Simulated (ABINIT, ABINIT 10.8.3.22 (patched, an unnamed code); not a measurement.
# BP (F-43m): bands and cutoff in G0W0 with ABINIT

Aim: raise bands and screening cutoff together for BP (F-43m) and follow gap and time.

Method: PBE and many-body steps on it, plane waves, in ABINIT 10.8.3.22 (patched build).

Most raw output is cut from this account.

## (1) Starting point

Symmetry: F-43m, No. 216, cubic system. Conventional cell: a = 4.538 Å, b = 4.538 Å, c = 4.538 Å, α = 90.00°, β = 90.00°, γ = 90.00°. B has 4 P at 1.97 Å nearest. Nearest to P lie 4 B at 1.97 Å. Farther neighbours are not listed.

The cell and positions come from the Crystallography Open Database and are kept as given unless a step says otherwise.

## (2) Empty states on the mesh, 6×6×6 mesh, 61 bands

This step: ABINIT 10.8.3.22 (patched build); DFT, PBE, plane waves, norm-conserving pseudopotentials.

The sums over transitions need many empty states on a uniform mesh; this step solves for them.

The input, run.abi:

```
acell 3*1.0 Angstrom
rprim 
  0.000000000000 2.269000000000 2.269000000000
  2.269000000000 0.000000000000 2.269000000000
  2.269000000000 2.269000000000 0.000000000000
ntypat 2
znucl 5 15
natom 2
typat 1 2
xred 
  0.000000000000 0.000000000000 0.000000000000
  0.250000000000 0.250000000000 0.250000000000
pp_dirpath "pseudos"
pseudos "B.upf, P.upf"
ecut 34
ngkpt 6 6 6
nshiftk 1
shiftk 0 0 0
kptopt 1
chksymbreak 0
iscf -2
irdden 1
istwfk *1
nband 61
nbdbuf 4
tolwfr 1e-09
nstep 60
prtvol 0
indata_prefix "in"
outdata_prefix "out"
tmpdata_prefix "tmp"
```

The run is started by

```bash
$ abinit run.abi > log
```

Wall time 21 s (1 MPI rank of Arm Neoverse V2, shared host); peak memory 0.08 GiB.

Numbers from this step:

| Item | Value |
| --- | --- |
| gap | 1.347 eV |
| k of the valence top | 0, 0, 0 |
| k of the conduction bottom | 0.5, 0.5, 0 |
| least direct gap | 3.407 eV |
| k points computed | 16 |
| lowest point of the top converged band, above the valence top | 75.1663 eV |

On this mesh the gap is 1.347 eV.

The density comes from a self-consistent run that is not shown.

## (3) Screening, 6×6×6 mesh, 12 bands, screening to 62.6 eV

The RPA dielectric matrix is built and inverted for each q.

This step: RPA screening on PBE, plane waves, norm-conserving pseudopotentials.

run.abi, as its differences from that of step 2:

```diff
@@ -20,10 +20,11 @@
 chksymbreak 0
-iscf -2
-irdden 1
 istwfk *1
-nband 61
-nbdbuf 4
-tolwfr 1e-09
-nstep 60
-prtvol 0
+occopt 1
+irdwfk 1
+optdriver 3
+nband 12
+ecuteps 2.3
+inclvkb 2
+awtr 1
+symchi 1
 indata_prefix "in"
```

The run is started by

```bash
$ abinit run.abi > log
```

It took 4.3 s on 1 MPI rank; peak memory 0.1 GiB.

This step gave:

```
ε∞ with local fields, on this mesh, along the program's q direction : 9.961
the same without local fields                                       : 10.62
plasma frequency                                                    : 21.73 eV
plane waves in the screening matrix                                 : 27
```

Local fields lower ε∞ by 6 %.

## (4) 12 bands, 62.6 eV

The self-energy is evaluated for the states that the input lists, and the levels follow from it, in one-shot runs by the linearised quasiparticle equation.

This step: G0W0 on PBE, plane waves, norm-conserving pseudopotentials.

run.abi, as its differences from that of step 3:

```diff
@@ -23,8 +23,17 @@
 irdwfk 1
-optdriver 3
+optdriver 4
 nband 12
+gwcalctyp 0
+ecutsigx 34
+symsigma 1
+nkptgw 2
+kptgw 
+  0.0000000000 0.0000000000 0.0000000000
+  0.5000000000 0.5000000000 0.0000000000
+bdgw 
+  2 7
+  3 6
 ecuteps 2.3
-inclvkb 2
-awtr 1
-symchi 1
+irdscr 1
+ppmodel 1
 indata_prefix "in"
```

The run is started by

```bash
$ abinit run.abi > log
```

Run time: 1.9 s. Hardware: 1 MPI rank; peak memory 0.13 GiB.

This step gave:

```
G0W0 gap on the points computed              : 1.864 eV
starting gap on the mesh                     : 1.347 eV
k of the valence top                         : 0, 0, 0
k of the conduction bottom                   : 0.5, 0.5, 0
Z at the valence top                         : 0.807
Z at the conduction bottom                   : 0.818
least direct G0W0 gap on the computed points : 4.28 eV
```

The gap on the mesh goes from 1.35 eV to 1.86 eV, a correction of +0.52 eV.

## (5) Screening, 6×6×6 mesh, 25 bands, screening to 114.3 eV

This step: RPA screening on PBE, plane waves, norm-conserving pseudopotentials.

run.abi, as its differences from that of step 4:

```diff
@@ -23,17 +23,8 @@
 irdwfk 1
-optdriver 4
-nband 12
-gwcalctyp 0
-ecutsigx 34
-symsigma 1
-nkptgw 2
-kptgw 
-  0.0000000000 0.0000000000 0.0000000000
-  0.5000000000 0.5000000000 0.0000000000
-bdgw 
-  2 7
-  3 6
-ecuteps 2.3
-irdscr 1
-ppmodel 1
+optdriver 3
+nband 25
+ecuteps 4.2
+inclvkb 2
+awtr 1
+symchi 1
 indata_prefix "in"
```

The run is started by

```bash
$ abinit run.abi > log
```

Elapsed: 16 s, on 1 MPI rank; peak memory 0.16 GiB.

Numbers from this step:

- ε∞ with local fields, on this mesh, along the program's q direction: 9.727
- the same without local fields: 10.64
- plasma frequency: 21.73 eV
- plane waves in the screening matrix: 59

## (6) 25 bands, 114.3 eV

This step: G0W0 on PBE, plane waves, norm-conserving pseudopotentials.

run.abi, as its differences from that of step 5:

```diff
@@ -23,8 +23,17 @@
 irdwfk 1
-optdriver 3
+optdriver 4
 nband 25
+gwcalctyp 0
+ecutsigx 34
+symsigma 1
+nkptgw 2
+kptgw 
+  0.0000000000 0.0000000000 0.0000000000
+  0.5000000000 0.5000000000 0.0000000000
+bdgw 
+  2 7
+  3 6
 ecuteps 4.2
-inclvkb 2
-awtr 1
-symchi 1
+irdscr 1
+ppmodel 1
 indata_prefix "in"
```

The run is started by

```bash
$ abinit run.abi > log
```

Run time: 2.9 s. Hardware: 1 MPI rank; peak memory 0.16 GiB.

This step gave:

* G0W0 gap on the points computed: 1.926 eV
* starting gap on the mesh: 1.347 eV
* k of the valence top: 0, 0, 0
* k of the conduction bottom: 0.5, 0.5, 0
* Z at the valence top: 0.797
* Z at the conduction bottom: 0.809
* least direct G0W0 gap on the computed points: 4.234 eV

Against G0W0 in ABINIT (6×6×6 mesh, 12 bands, screening to 62.6 eV, Godby-Needs plasmon pole), the gap moves by +0.062 eV.

## (7) Screening, 6×6×6 mesh, 57 bands, screening to 176.9 eV

This step: RPA screening on PBE, plane waves, norm-conserving pseudopotentials.

run.abi, as its differences from that of step 6:

```diff
@@ -23,17 +23,8 @@
 irdwfk 1
-optdriver 4
-nband 25
-gwcalctyp 0
-ecutsigx 34
-symsigma 1
-nkptgw 2
-kptgw 
-  0.0000000000 0.0000000000 0.0000000000
-  0.5000000000 0.5000000000 0.0000000000
-bdgw 
-  2 7
-  3 6
-ecuteps 4.2
-irdscr 1
-ppmodel 1
+optdriver 3
+nband 57
+ecuteps 6.5
+inclvkb 2
+awtr 1
+symchi 1
 indata_prefix "in"
```

The run is started by

```bash
$ abinit run.abi > log
```

It took 47 s on 1 MPI rank; peak memory 0.28 GiB.

This step gave:

```yaml
eps_infinity_with_local_fields_on_this_mesh_along_the_program_s_q_direction: 9.731
the_same_without_local_fields: 10.65
plasma_frequency: 21.73 eV
plane_waves_in_the_screening_matrix: 137
```

## (8) 57 bands, 176.9 eV

This step: G0W0 on PBE, plane waves, norm-conserving pseudopotentials.

run.abi, as its differences from that of step 7:

```diff
@@ -23,8 +23,17 @@
 irdwfk 1
-optdriver 3
+optdriver 4
 nband 57
+gwcalctyp 0
+ecutsigx 34
+symsigma 1
+nkptgw 2
+kptgw 
+  0.0000000000 0.0000000000 0.0000000000
+  0.5000000000 0.5000000000 0.0000000000
+bdgw 
+  2 7
+  3 6
 ecuteps 6.5
-inclvkb 2
-awtr 1
-symchi 1
+irdscr 1
+ppmodel 1
 indata_prefix "in"
```

The run is started by

```bash
$ abinit run.abi > log
```

The job ended after 11 s (1 MPI rank; peak memory 0.29 GiB).

Numbers from this step:

```yaml
g0w0_gap_on_the_points_computed: 2.012 eV
starting_gap_on_the_mesh: 1.347 eV
k_of_the_valence_top: 0, 0, 0
k_of_the_conduction_bottom: 0.5, 0.5, 0
least_direct_g0w0_gap_on_the_computed_points: 4.259 eV
```

Against G0W0 in ABINIT (6×6×6 mesh, 25 bands, screening to 114.3 eV, Godby-Needs plasmon pole), the gap moves by +0.086 eV.

## (9) Side by side

Times are wall times on 1 MPI rank of Arm Neoverse V2, shared host, good to a factor of about two. A run's time includes the screening step that it read.

```csv
run,mesh,bands,screening cutoff (eV),DFT gap (eV),gap on the mesh (eV),direct (eV),ε∞ used,time
"12 bands, 62.6 eV",6×6×6,12,62.6,1.347,1.864,4.280,9.96,6.2 s
"25 bands, 114.3 eV",6×6×6,25,114.3,1.347,1.926,4.234,9.73,19 s
"57 bands, 176.9 eV",6×6×6,57,176.9,1.347,2.012,4.259,9.73,58 s
```

## (10) Outcome

| Property | Result |
| --- | --- |
| 12 bands, 62.6 eV | 1.864 eV |
| 25 bands, 114.3 eV | 1.926 eV |
| 57 bands, 176.9 eV | 2.012 eV |
| known limits | not at the basis limit |

What this shows: From the first rung to the last the gap moves by +0.15 eV for 9.4 times the time. The steps are not yet shrinking, so no limit is drawn. In the G0W0 runs levels were corrected at 2 k points alone, so a gap called «on the mesh» is the least over those, and an edge elsewhere would be missed. A denser mesh or path gives a starting gap of 1.26 eV: the GW mesh misses a band edge, so its gaps are not the fundamental one.

[Paths, hosts, dates, memory and timing lines, banners, echoed tables and standing remarks are left out of the program output.]

[Logs are printed without paths, hosts, clocks, repeated set-up lines and the standing remarks that a program may print on its own settings, such as how far it seeks lower states.]

[Runs of the session that timed out or met a known fault of the program may be left out.]

[Hosts, paths, dates, database ids (printed as entryN), source tags and the programs' standing remarks are cut or masked in the printed files.]

[G0W0 gaps are taken among the corrected bands and points alone; a level outside them can change the order at an edge.]

[Where the unnamed code stands beside ABINIT at settings called matched, ABINIT's density can come from a denser mesh and the files from another edition; pairs whose starting gaps differed by over 0.03 eV were left out, so agreement reads better than it is.]
